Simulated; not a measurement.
# ZnS (F-43m) under uniaxial strain along [110], part 3 of 3

Aim: how do the optical modes of ZnS (F-43m) shift and split under this strain?

DFT PBE, scalar-relativistic, plane waves, PAW; PAW set soft_1.

So far, mean static dielectric tensor (ions relaxed, fixed cell): step 4 (zone-centre response at rest) 9.35.

The database entry behind the starting cell differs from later determinations by our own check (about 0.1 % short), so it need not match the best structure at ambient conditions.

## Step 8: Modes of this member: uniaxial strain of -4 % along [110]

The zone-centre modes follow for uniaxial strain of -4 % along [110].

Input file input.yaml:

```yaml
crystal:
  lattice:
    - [-0.05386007, 2.6668176911, 2.7841446259]
    - [2.6668176911, -0.05386007, 2.7841446259]
    - [2.612957621, 2.612957621, 0.0]
  atoms:
    - { symbol: S, position: [0.003536922, 0.003536922, -0.003536922] }
    - { symbol: Zn, position: [0.746463078, 0.746463078, 0.753536922] }
kpoints:
  mp_grid: { grid: [12, 12, 12] }
hamiltonian:
  xc: pbe
  pseudopotentials: { kind: paw, paw: { folder: soft_1 } }
scf:
  occupations: { method: fixed }
output:
  eigenvalues: true
phonons:
  method: dfpt
```

Started as:

```sh
$ dft run input.yaml --threads 4 --pin off --max-ram 10240MiB --backend cpu --events-out ev --progress --plain --runs-dir out
```

Numbers of over 12 decimals in the logs are rounded to 6 here.

What it wrote:

```text
[...]
Crystal: 2 atoms, lattice volume = 39.585 Å³
Basis set: ecut = 420 eV, 785 PW (Γ), exchange–correlation on 54×54×54 points (8 copies of the dense FFT grid, shifted against one another)
Bands: 13, of which v1, the nominal top of the filled ones, is band 9 counted from 1 (8 counted from 0)
Symmetry: 4 space group operations
k-points: 476 of 1728 (irreducible under 2 space group operations, time reversal used)
[...]
k-point 1: bands = [... 5 lower, -0.0987, 5.1840, 5.6036, 5.6617, 8.2363, 11.9842, 12.1614, 12.3804]
  k-point 2: bands = [... 5 lower, -0.1031, 4.1261, 5.4359, 5.4417, 8.8462, 12.1324, 12.3165, 12.6298]
  k-point 475: bands = [... 5 lower, 0.0657, 1.0150, 3.4659, 3.8968, 9.1621, 10.2055, 16.3237, 17.6843]
[...]
ASR residual: 1.087e-4 → 0.000e0 eV/Å²; symmetrization residual: 4.385e-6 eV/Å²
  ASR residual per site (eV/Å²): 2.34e-6 1.09e-4
  Γ frequencies (cm⁻¹): 0.00 0.00 0.00 262.97 267.99 271.91
[...]
[key lines of the parts left out:]
SCF converged after 9 iterations
Free energy (F): -4222.716884 eV
Fermi energy:    5.898412 eV
```

Elapsed: 31 s, on 4 threads of Intel Xeon Platinum 8259CL at 2.50GHz (Skylake/Cascade Lake), shared host; peak memory 1 GiB; 1.9 min of CPU time.

Numbers from this step:

```
sum-rule residual before enforcement                    : 1.09e-4 eV/Å²
highest optical mode at the zone centre (no LO-TO term) : 271.9 cm⁻¹
lowest optical zone-centre mode                         : 263.0 cm⁻¹
```

Without the LO-TO term. Patterns of degenerate modes are one choice out of their space. Modes at Γ, with each element's share of the kinetic energy:

```
mode  frequency (cm⁻¹)  symmetry  S %  Zn %
   1               0.0  acoustic   33    67
   2               0.0  acoustic   33    67
   3               0.0  acoustic   33    67
   4             263.0        B2   67    33
   5             268.0        B1   67    33
   6             271.9        A1   67    33
```

Without the LO-TO term the lowest optical mode is real, 263 cm⁻¹, and the highest lies at 271.9 cm⁻¹.

## Step 9: The series together

The members are set side by side, also those not shown above.

Stress is positive in compression; energies are extrapolated to zero smearing, and E0 is that at rest; the edges not held and the atoms are relaxed in each cell. State of the crystal along the series:

```
strain (%)  stress along the axis (GPa)  free strain along [-110] (%)  free strain along [001] (%)  E - E0 (meV/atom)  gap on mesh (eV)
        -4                        3.851                      -0.04236                        2.289              9.636             1.886
        -3                        2.841                      -0.03739                        1.729              5.344             1.927
        -2                        1.864                      -0.03016                        1.161              2.342             1.961
        -1                       0.9171                      -0.01794                       0.5848             0.5784             1.989
         0                      6.35e-5                             0                            0                  0             2.011
         1                       -0.887                       0.02517                      -0.5936             0.5616             1.967
         2                       -1.743                       0.05484                       -1.194              2.205             1.923
         3                       -2.566                       0.08914                         -1.8              4.882              1.88
         4                       -3.355                         0.128                       -2.414              8.536             1.837
```

Without the LO-TO term; optical modes are counted from below at rest and tracked from member to member by their patterns, and modes that stay within 0.3 cm⁻¹ of each other stand once; labels, where given, are those at rest; the edges not held and the atoms are relaxed in each cell. Optical modes along the series:

```
strain (%)  optical mode 1 T2, moving along [110] (cm⁻¹)  optical mode 2 T2, moving along [001] (cm⁻¹)  optical mode 3 T2, moving along [-110] (cm⁻¹)
        -4                                           268                                         271.9                                            263
        -3                                         266.8                                         268.9                                            262
        -2                                         265.1                                         265.9                                          261.2
        -1                                         262.9                                           263                                          260.5
         0                                         260.1                                         260.1                                          260.1
         1                                         256.9                                         257.4                                            260
         2                                           253                                         254.8                                            260
         3                                         248.7                                         252.3                                          260.2
         4                                         243.8                                         249.9                                          260.7
```

Value and slope at zero strain of a cubic (a lower polynomial where under five rows exist) through the rows within 2 % of rest. Slopes at rest:

```
                                  mode  frequency (cm⁻¹)  shift per percent of strain (cm⁻¹)  shift per GPa of compressive stress (cm⁻¹)
 optical mode 1 T2, moving along [110]             260.1                               -3.01                                        3.34
 optical mode 2 T2, moving along [001]             260.1                               -2.77                                        3.07
optical mode 3 T2, moving along [-110]             260.1                               -0.28                                        0.31
```

## Step 10: Summary of results

```yaml
members: 9
highest_optical_mode_at_the_zone_centre_no_lo_to_term_at_rest: 260.1 cm⁻¹
young_s_modulus_along_110: 90.2 GPa
optical_mode_1_t2_moving_along_110_shift_per_percent: -3.01 cm⁻¹
optical_mode_2_t2_moving_along_001_shift_per_percent: -2.77 cm⁻¹
optical_mode_3_t2_moving_along_minus_110_shift_per_percent: -0.28 cm⁻¹
```

What this shows: The stress changes by 0.90 GPa for each percent, a Young’s modulus of 90 GPa along [110]. For each percent the free edges respond with 0.02 % along [-110] and -0.59 % along [001]. The strain lowers the symmetry: the level at 260.1 cm⁻¹ splits, into 268.0, 271.9 and 263.0 cm⁻¹ at -4 %. Within 2 % of rest optical mode 3 T2, moving along [-110] bends away from a straight line, so a single slope holds only near rest. The fastest shift in the table of slopes is -3.0 cm⁻¹ for each percent (optical mode 1 T2, moving along [110]), or 3.3 cm⁻¹ for each GPa of compressive stress. For small strain, the measured shift of a line that Raman or infrared light can see, divided by its slope, estimates the stress, if the state of stress is of this kind. For infrared-active modes these slopes hold for the transverse lines; longitudinal ones carry the field and shift otherwise. These are harmonic frequencies at zero temperature: anharmonic shifts, linewidths and thermal expansion are left out. Only the zone centre was solved, so an instability at another wavevector cannot show here.

[Logs are printed without paths, hosts, clocks, repeated set-up lines and the standing remarks that a program may print on its own settings, such as how far it seeks lower states.]

[Hosts, paths, dates, database ids (printed as entryN), source tags and the programs' standing remarks are cut or masked in the printed files.]
